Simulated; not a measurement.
**Al_i (6-fold void) in AlN (F-43m), charge +1**

How does the lattice of AlN (F-43m) respond to Al_i (6-fold void) at charge +1, and which states lie at the filling edge? The model is a cell of 54 host atoms with 1 Al put in.

Main program and level: unnamed code; plane-wave PAW DFT, r2SCAN and PBEsol; relaxation and single points of a defect supercell at fixed charge in a uniform background.

**1. The starting structure**

The cell holds 55 atoms: 28 Al and 27 N. Cell: a = 9.270 Å, b = 9.270 Å, c = 9.270 Å, α = 60.0°, β = 60.0°, γ = 60.0°. It derives from AlN (space group F-43m). Nearest the centre at fractional (0.875, 0.208, 0.208): Al55 at 0.00 Å, N2 at 1.81 Å, N40 at 1.81 Å, N44 at 1.81 Å, Al7 at 1.81 Å, Al3 at 1.81 Å, Al45 at 1.81 Å, Al1 at 2.84 Å. The cell carries charge +1.

Coordinates:

```xyz
55
Lattice="0.0000 6.5546 6.5546 6.5546 0.0000 6.5546 6.5546 6.5546 0.0000" Properties=species:S:1:pos:R:3 pbc="T T T"
Al    0.0000    0.0000    0.0000
N     1.0924    1.0924    1.0924
Al    2.1849    2.1849    0.0000
N     3.2773    3.2773    1.0924
Al    4.3698    4.3698    0.0000
N     5.4622    5.4622    1.0924
Al    2.1849    0.0000    2.1849
N     3.2773    1.0924    3.2773
Al    4.3698    2.1849    2.1849
N     5.4622    3.2773    3.2773
Al    6.5546    4.3698    2.1849
N     7.6471    5.4622    3.2773
Al    4.3698    0.0000    4.3698
N     5.4622    1.0924    5.4622
Al    6.5546    2.1849    4.3698
N     7.6471    3.2773    5.4622
Al    8.7395    4.3698    4.3698
N     9.8320    5.4622    5.4622
Al    0.0000    2.1849    2.1849
N     1.0924    3.2773    3.2773
Al    2.1849    4.3698    2.1849
N     3.2773    5.4622    3.2773
Al    4.3698    6.5546    2.1849
N     5.4622    7.6471    3.2773
Al    2.1849    2.1849    4.3698
N     3.2773    3.2773    5.4622
Al    4.3698    4.3698    4.3698
N     5.4622    5.4622    5.4622
Al    6.5546    6.5546    4.3698
N     7.6471    7.6471    5.4622
Al    4.3698    2.1849    6.5546
N     5.4622    3.2773    7.6471
Al    6.5546    4.3698    6.5546
N     7.6471    5.4622    7.6471
Al    8.7395    6.5546    6.5546
N     9.8320    7.6471    7.6471
Al    0.0000    4.3698    4.3698
N     1.0924    5.4622    5.4622
Al    2.1849    6.5546    4.3698
N     3.2773    7.6471    5.4622
Al    4.3698    8.7395    4.3698
N     5.4622    9.8320    5.4622
Al    2.1849    4.3698    6.5546
N     3.2773    5.4622    7.6471
Al    4.3698    6.5546    6.5546
N     5.4622    7.6471    7.6471
Al    6.5546    8.7395    6.5546
N     7.6471    9.8320    7.6471
Al    4.3698    4.3698    8.7395
N     5.4622    5.4622    9.8320
Al    6.5546    6.5546    8.7395
N     7.6471    7.6471    9.8320
Al    8.7395    8.7395    8.7395
N     9.8320    9.8320    9.8320
Al    2.7311    7.1009    7.1009
```

Screening for the image-charge correction: ε∞ = 4.64, ε0 = 8.52, computed on the host (DFPT, PBEsol, on the r2SCAN cell), and a cell off the functional's own equilibrium shifts the ionic part.

The cell's shortest repeat is 9.3 Å.

**2. Relaxation, r2SCAN**

Random displacements of about 0.05 Å break the site symmetry at the start, so that the relaxation can reach a distorted minimum if there is one. Forces are taken at one point at (¼, ¼, ¼). The cell holds 1 electron fewer than the neutral one, with a uniform background that keeps it neutral on the whole.

The input, qp1.relax/input.yaml:

```yaml
crystal:
  lattice:
    - [0.0, 2.18487925, 2.18487925]
    - [2.18487925, 0.0, 2.18487925]
    - [2.18487925, 2.18487925, 0.0]
  atoms:
    - { symbol: Al, position: [0.0, 0.0, 0.0] }
    - { symbol: "N", position: [0.25, 0.25, 0.25] }
  supercell: [3, 3, 3]
  defects:
    - { interstitial: { symbol: Al, position: [0.875, 0.208333, 0.208333] } }
total_charge: 1
basis:
  ecutwfc: 500
  xc_grid: 2
hamiltonian:
  xc: r2scan
kpoints:
  mp_grid: { grid: [1, 1, 1], shift: [0.25, 0.25, 0.25] }
scf:
  occupations: { method: fixed }
  max_iter: 60
output:
  forces: true
  charged_corrections: { epsilon: 4.64, static_epsilon: 8.52 }
relax:
  f_tol: 0.02
  max_steps: 80
  random_displacement: { amplitude: 0.05, seed: 7006 }
checkpoint:
  write: "../qp1.relax.run"
  compress: false
  write_wavefunctions: true
  write_every: 100000
```

Command:

```sh
dft run input.yaml --threads 4 --pin off --max-ram 7536MiB --backend cpu --events-out ev --progress --plain --runs-dir out
```

Numbers of over 12 decimals in the logs are rounded to 6 here.

The log of the run:

```text
[... repeated set-up lines and file paths are left out, and long positions are rounded to six places ...]
Engine: dft, aarch64-unknown-linux-gnu
Pseudopotentials: kind: paw
Pseudopotential: Al, paw, valence charge 3, recommended cutoff 500 eV (meta_gga), Al.paw
Pseudopotential: N, paw, valence charge 5, recommended cutoff 500 eV (meta_gga), N.paw
Functional definition: r2SCAN
  parameter k0 = 0.174
  parameter k1 = 0.065
  parameter a1 = 4.9479
  exchange = r2scan_x(k0 = k0, k1 = k1, a1 = a1)
  correlation = r2scan_c
Crystal: 55 atoms, lattice volume = 563.217 Å³
Basis set: ecut = 500 eV, 14331 PW (Γ), exchange–correlation on 144×144×144 points (8 copies of the dense FFT grid, shifted against one another)
Bands: 164, of which v1, the nominal top of the filled ones, is band 109 counted from 1 (108 counted from 0)
Symmetry: 1 space group operations
k-points: 1
Non-local potential: Al, projectors of the file, l = 0: 2, l = 1: 2, l = 2: 1
Non-local potential: N, projectors of the file, l = 0: 2, l = 1: 2, l = 2: 1
PAW form: soft (Blöchl's): semilocal exchange-correlation on the pseudo side does not see the compensation charge
PAW frozen core: Al, regenerated for the run's functional (the file was generated under x = pbe(κ = 0.804, μ = 0.219515), c = pbe(β = 0.066725))
PAW frozen core: N, regenerated for the run's functional (the file was generated under x = pbe(κ = 0.804, μ = 0.219515), c = pbe(β = 0.066725))
PAW one-centre angular grid: Al, 302 points (default); XC on 160 Gauss nodes
PAW one-centre angular grid: N, 302 points (default); XC on 160 Gauss nodes
Initial density: superposition of atomic densities (neutral atoms scaled as one to the charged cell's electrons: chi_scale 0, normalization atom), corrected by the library's trained network
Initial wavefunctions: pseudopotential atomic-orbital guess
Functional: x = r2scan, c = r2scan; τ floored in thin density (d = 2e-4 eV/Å³)
SCF iter   1: F=—  HF=-25594.958734 eV  |F-HF|=—  |Δ(HF+E_count)|=         —  Δρ=1.71e-2  dr2=2.59e0  dr2_τ=4.94e0  ethr=1.77e-3  ⟨swp⟩=5.0  Hψ=574  notcnv=0  defer=52
preconditioner: auto → Resta (q_TF=auto, 2.329 Å⁻¹)  ε∞=3.6  [insulator: Δε(μ)=1.593 eV  Ē_g=14.284 eV  n_scr=112 (ndim 8)  ℏωp=23.1 eV  f_vac=0.000  ε∞_Penn≈3.6]
SCF iter   2: F=—  HF=-25596.506861 eV  |F-HF|=—  |Δ(HF+E_count)|=    1.55e0  Δρ=8.31e-3  dr2=4.63e-1  dr2_τ=2.65e-2  ethr=1.19e-3  ⟨swp⟩=2.0  Hψ=263  notcnv=0  defer=52
SCF iter   3: F=—  HF=-25596.448047 eV  |F-HF|=—  |Δ(HF+E_count)|=   5.88e-2  Δρ=2.34e-3  dr2=3.14e-2  dr2_τ=3.84e-3  ethr=2.13e-4  ⟨swp⟩=3.0  Hψ=200  notcnv=0  defer=53
SCF iter   4: F=—  HF=-25596.446834 eV  |F-HF|=—  |Δ(HF+E_count)|=   1.21e-3  Δρ=7.07e-4  dr2=2.53e-3  dr2_τ=3.67e-4  ethr=1.44e-5  ⟨swp⟩=3.0  Hψ=283  notcnv=0  defer=53
SCF iter   5: F=—  HF=-25596.446894 eV  |F-HF|=—  |Δ(HF+E_count)|=   6.04e-5  Δρ=2.59e-4  dr2=3.75e-4  dr2_τ=6.60e-5  ethr=1.16e-6  ⟨swp⟩=2.0  Hψ=226  notcnv=0  defer=53
SCF iter   6: F=—  HF=-25596.446898 eV  |F-HF|=—  |Δ(HF+E_count)|=   4.07e-6  Δρ=7.19e-5  dr2=2.59e-5  dr2_τ=2.64e-6  ethr=1.72e-7  ⟨swp⟩=2.0  Hψ=220  notcnv=0  defer=53
SCF iter   7: F=-25596.446908 eV  HF=-25596.446908 eV  |F-HF|=4.83e-8  |Δ(HF+E_count)|=   9.91e-6  Δρ=1.72e-5  dr2=1.46e-6  dr2_τ=9.62e-8  ethr=4.59e-9  ⟨swp⟩=4.0  Hψ=468  notcnv=0
SCF 1 converged in 7 iterations: F = -25596.446908 eV  dr2 = 1.46e-6
  greatest PAW one-centre occupation: 0.806 electrons in one spin orbital (limit 2), on the N atom at site 39 (counted from 0), in its partial waves of l = 0
relax step   1: F+E_penalty+E_count = -25596.44690820 eV  Δ(F+E_penalty+E_count) = +0.000e0 eV  max|allowed force component| = 1.413e1 eV/Å  Δτ_max = 0.0000 Å  (7 SCF iters, dr2 threshold 1.00e-5 eV, accepted)
[... the SCF cycles and remarks between the steps are left out from here to the last step ...]
relax step   2: F+E_penalty+E_count = -25603.52859229 eV  Δ(F+E_penalty+E_count) = -7.082e0 eV  max|allowed force component| = 5.861e0 eV/Å  Δτ_max = 0.1971 Å  (6 SCF iters, dr2 threshold 1.00e-4 eV, accepted)
relax step   3: F+E_penalty+E_count = -25605.64468369 eV  Δ(F+E_penalty+E_count) = -2.116e0 eV  max|allowed force component| = 1.938e0 eV/Å  Δτ_max = 0.1925 Å  (6 SCF iters, dr2 threshold 1.00e-4 eV, accepted)
relax step   4: F+E_penalty+E_count = -25606.12737058 eV  Δ(F+E_penalty+E_count) = -4.827e-1 eV  max|allowed force component| = 7.764e-1 eV/Å  Δτ_max = 0.2000 Å  (5 SCF iters, dr2 threshold 1.00e-4 eV, accepted)
relax step   5: F+E_penalty+E_count = -25606.52904709 eV  Δ(F+E_penalty+E_count) = -4.017e-1 eV  max|allowed force component| = 6.708e-1 eV/Å  Δτ_max = 0.1917 Å  (5 SCF iters, dr2 threshold 6.59e-5 eV, accepted)
relax step   6: F+E_penalty+E_count = -25606.96705737 eV  Δ(F+E_penalty+E_count) = -4.380e-1 eV  max|allowed force component| = 7.173e-1 eV/Å  Δτ_max = 0.1953 Å  (5 SCF iters, dr2 threshold 7.22e-5 eV, accepted)
relax step   7: F+E_penalty+E_count = -25607.14770294 eV  Δ(F+E_penalty+E_count) = -1.806e-1 eV  max|allowed force component| = 9.343e-1 eV/Å  Δτ_max = 0.1940 Å  (5 SCF iters, dr2 threshold 1.00e-4 eV, accepted)
relax step   8: F+E_penalty+E_count = -25606.87817022 eV  Δ(F+E_penalty+E_count) = +2.695e-1 eV  max|allowed force component| = 1.137e0 eV/Å  Δτ_max = 0.1948 Å  (6 SCF iters, dr2 threshold 1.00e-4 eV, rejected (line search))
relax step   9: F+E_penalty+E_count = -25607.24523144 eV  Δ(F+E_penalty+E_count) = -9.753e-2 eV  max|allowed force component| = 3.331e-1 eV/Å  Δτ_max = 0.0950 Å  (8 SCF iters, accepted)
relax step  10: F+E_penalty+E_count = -25607.26562306 eV  Δ(F+E_penalty+E_count) = -2.039e-2 eV  max|allowed force component| = 1.434e-1 eV/Å  Δτ_max = 0.0255 Å  (5 SCF iters, dr2 threshold 1.41e-5 eV, accepted)
relax step  11: F+E_penalty+E_count = -25607.27107030 eV  Δ(F+E_penalty+E_count) = -5.447e-3 eV  max|allowed force component| = 6.325e-2 eV/Å  Δτ_max = 0.0118 Å  (5 SCF iters, dr2 threshold 2.61e-6 eV, accepted)
relax step  12: F+E_penalty+E_count = -25607.27186448 eV  Δ(F+E_penalty+E_count) = -7.942e-4 eV  max|allowed force component| = 9.054e-3 eV/Å  Δτ_max = 0.0034 Å  (5 SCF iters, dr2 threshold 7.41e-7 eV, accepted)
iter 1 solved again at ethr=2.84e-11 eV; its pass at ethr=3.10e-3 eV (dr2=6.19e-8 eV) is discarded
SCF iter   1: F=—  HF=-25607.271865 eV  |F-HF|=—  |Δ(HF+E_count)|=         —  Δρ=3.27e-6  dr2=6.20e-8  dr2_τ=9.60e-9  ethr=2.84e-11  ⟨swp⟩=1.0  Hψ=386  notcnv=0  defer=46
SCF iter   2: F=-25607.271865 eV  HF=-25607.271865 eV  |F-HF|=3.45e-9  |Δ(HF+E_count)|=   3.55e-9  Δρ=1.18e-6  dr2=8.31e-9  dr2_τ=1.53e-9  ethr=2.84e-11  ⟨swp⟩=3.0  Hψ=386  notcnv=0
SCF 13 converged in 2 iterations: F = -25607.271865 eV  dr2 = 8.31e-9
relax step  13: F+E_penalty+E_count = -25607.27186451 eV  Δ(F+E_penalty+E_count) = -2.588e-8 eV  max|allowed force component| = 9.058e-3 eV/Å  Δτ_max = 0.0000 Å  (2 SCF iters, accepted)
NSCF: frozen V_eff on 1 k-points
the band table was solved once a step of the walk had ended and its energy, with any forces and stress, was formed, with the checks that follow a solve (969 applications of the Hamiltonian). They found nothing against the state; [...]
iter 1 solved again at ethr=3.80e-12 eV; its pass at ethr=3.10e-3 eV (dr2=8.29e-9 eV) is discarded
SCF iter   1: F=—  HF=-25607.271865 eV  |F-HF|=—  |Δ(HF+E_count)|=         —  Δρ=1.18e-6  dr2=8.31e-9  dr2_τ=1.52e-9  ethr=3.80e-12  ⟨swp⟩=1.0  Hψ=457  notcnv=0
SCF iter   2: F=-25607.271865 eV  HF=-25607.271865 eV  |F-HF|=1.57e-9  |Δ(HF+E_count)|=   2.83e-9  Δρ=7.57e-7  dr2=3.43e-9  dr2_τ=8.31e-11  ethr=3.80e-12  ⟨swp⟩=2.0  Hψ=277  notcnv=0
SCF 14 converged in 2 iterations: F = -25607.271865 eV  dr2 = 3.43e-9
NSCF: frozen V_eff on 1 k-points
the band table was solved once a step of the walk had ended and its energy, with any forces and stress, was formed, with the checks that follow a solve (636 applications of the Hamiltonian). They found nothing against the state; [...]
SCF converged after 2 iterations
Free energy (F): -25607.271865 eV
Harris-Foulkes:  -25607.271865 eV  (|F-HF|=1.57e-9)
Internal energy: -25607.271865 eV  (E = F + TS)
E sigma→0 (E₀):  -25607.271865 eV
Fermi energy:    10.940224 eV
--- Per-component energies (eV) ---
  E_band       = 366.979414
  E_kinetic    = 4379.286046
  E_local      = -6027.846876  (includes V_loc(G=0)·N_el)
  E_nonlocal   = 1476.312644
  E_hartree    = 2126.599472
  E_xc         = -2704.753565
  E_vxc        = -3246.761313  (∫ρ·V_xc dr)
  E_paw        = -16742.174414  (= ΣΔE_a)
  E_vpaw       = -641.078969  (= ΣTr[D̂ρ^β])
  E_aug_tail   = 0.000455  (compensation charges beyond the density's cutoff)
  E_vtau       = 173.868381  (kinetic-family band-sum trace: ∫τ·v_τ [+ j·A + Jᵃ·Aᵃ] dr)
  E_ewald      = -8112.214356
  E_core_change = -2.481269  (= ΣΔE_core)
  E_smearing   = -0.000000  (= −TS)
  E_closure    = -0.000000  (closes the sum)
  E_deformation_potential = 17.640536  (in the stress; not in F)
  Σ components = -25607.271865   (vs F -25607.271865, Δ=0.00e0)
--- Forces (eV/Å), atoms counted from 1 ---
  atom   1  Al     0.00542326     0.00010966    -0.00256298
  atom   2  N     -0.00629162     0.00825382     0.00560905
  atom   3  Al    -0.00237991    -0.00419985    -0.00014424
  [... 3 atoms left out ...]
  atom   7  Al    -0.00303488    -0.00138218    -0.00761376
  [... 30 atoms left out ...]
  atom  38  N      0.00155228     0.00448313     0.00209233
  atom  39  Al    -0.00355122     0.00021360     0.00515994
  atom  40  N      0.00452366     0.00746697    -0.00516096
  [... 3 atoms left out ...]
  atom  44  N      0.00689309    -0.00494484     0.00712199
  atom  45  Al    -0.00652811    -0.00434309    -0.00411772
  [... 9 atoms left out ...]
  atom  55  Al    -0.00063658     0.00169033     0.00240458
  max |Σ_I F_I| component: 9.63e-2 eV/Å
--- Charged-cell corrections in eV (Makov–Payne, q = +1.000 e, ε = 8.520) ---
  F (periodic)     = -25607.271865  (uncorrected; the corrections below are reported, never added to it)
  E_corr1          = +0.295549  (monopole, q²α_M/2εL)
  F Makov-Payne    = -25606.976315  (F + E_corr1; no measured alignment; for a localised charge, not one spread in a band: unchecked)
  no potential alignment in this run, which stands beside a crystal: run the host's input off dft write-host-input, and read the two finished runs by dft place-levels (neither reads a slab, a wire or a sheet, whose cell leaves a vacuum)
--- Band table (eV) ---
  k-point 0: bands = ["-9.0855", "-8.2718", "-7.8361", "-7.8357", [... 156 left out ...] "18.7010", "18.7910", "18.7916", "18.8714"]
--- Relaxed structure (13 steps of the walk, 12 accepted, 0 SCFs on fresh bases) ---
  F+E_penalty+E_count = -25607.27186451 eV   max|allowed force component| = 9.058e-3 eV/Å
  atoms:
    - { symbol: Al, position: [0.019712, -0.016442, -0.015251] }
    - { symbol: N, position: [0.084863, 0.075398, 0.076561] }
    - { symbol: Al, position: [0.013776, -0.000713, 0.346690] }
    [... 3 atoms left out ...]
    - { symbol: Al, position: [0.013775, 0.345502, 0.000514] }
    [... 30 atoms left out ...]
    - { symbol: N, position: [0.756886, 0.088590, 0.089770] }
    - { symbol: Al, position: [0.651862, -0.016445, 0.352588] }
    - { symbol: N, position: [0.743673, 0.075374, 0.417762] }
    [... 3 atoms left out ...]
    - { symbol: N, position: [0.743667, 0.416571, 0.076532] }
    - { symbol: Al, position: [0.667684, 0.345482, 0.346664] }
    [... 9 atoms left out ...]
    - { symbol: Al, position: [0.839661, 0.171391, 0.172563] }
```

Run time: 95 s. Hardware: 4 threads of Arm Neoverse V1, shared host; peak memory 1.2 GiB; 6 min of CPU time.

Relaxation path:

```
step  energy less that of the first step (eV)  largest force component (eV/Å)
   1                                   0.0000                         14.1271
   2                                  -7.0817                          5.8609
   3                                  -9.1978                          1.9385
   4                                  -9.6805                          0.7764
   5                                 -10.0821                          0.6708
   6                                 -10.5201                          0.7173
   7                                 -10.7008                          0.9343
   8                                 -10.4313                          1.1368
   9                                 -10.7983                          0.3331
  10                                 -10.8187                          0.1434
  11                                 -10.8242                          0.0633
  12                                 -10.8250                          0.0091
  13                                 -10.8250                          0.0091
```

Relaxation step 8 was tried and not accepted.

The atoms that moved most (Å, from the sites as typed, ahead of the random displacement, the mean shift of all atoms taken out):

```
atom      dx      dy      dz  length
Al55  -0.473  -0.474  -0.474   0.820
Al45   0.170   0.086   0.086   0.209
 Al7   0.086   0.086   0.170   0.209
 Al3   0.086   0.170   0.086   0.209
Al43   0.021  -0.205   0.021   0.207
Al39   0.022   0.021  -0.205   0.207
 Al1  -0.205   0.021   0.022   0.207
 N38   0.080   0.079   0.080   0.138
```

The largest force component ends at 0.0091 eV/Å, within the tolerance of 0.02 eV/Å. The energy fell by 10.82 eV, counted from the randomly displaced start.

Neighbours of Al55 at the end:

```
atom  distance (Å)
 N44         1.870
 N40         1.870
  N2         1.870
 N38         1.880
Al45         2.282
 Al7         2.283
 Al3         2.283
Al39         2.463
Al43         2.463
 Al1         2.463
```

(Part 1 of 2 ends here.)

[Logs are printed without paths, hosts, clocks, repeated set-up lines and the standing remarks that a program may print on its own settings, such as how far it seeks lower states.]

[Hosts, paths, dates, database ids (printed as entryN), source tags and the programs' standing remarks are cut or masked in the printed files.]

[A defect's name tells the site on which it was built; relaxed atoms can leave that site.]

[For some hosts the program warned that the k-mesh of the response run may be too coarse for force constants and the static dielectric constant; such warnings are not shown here.]
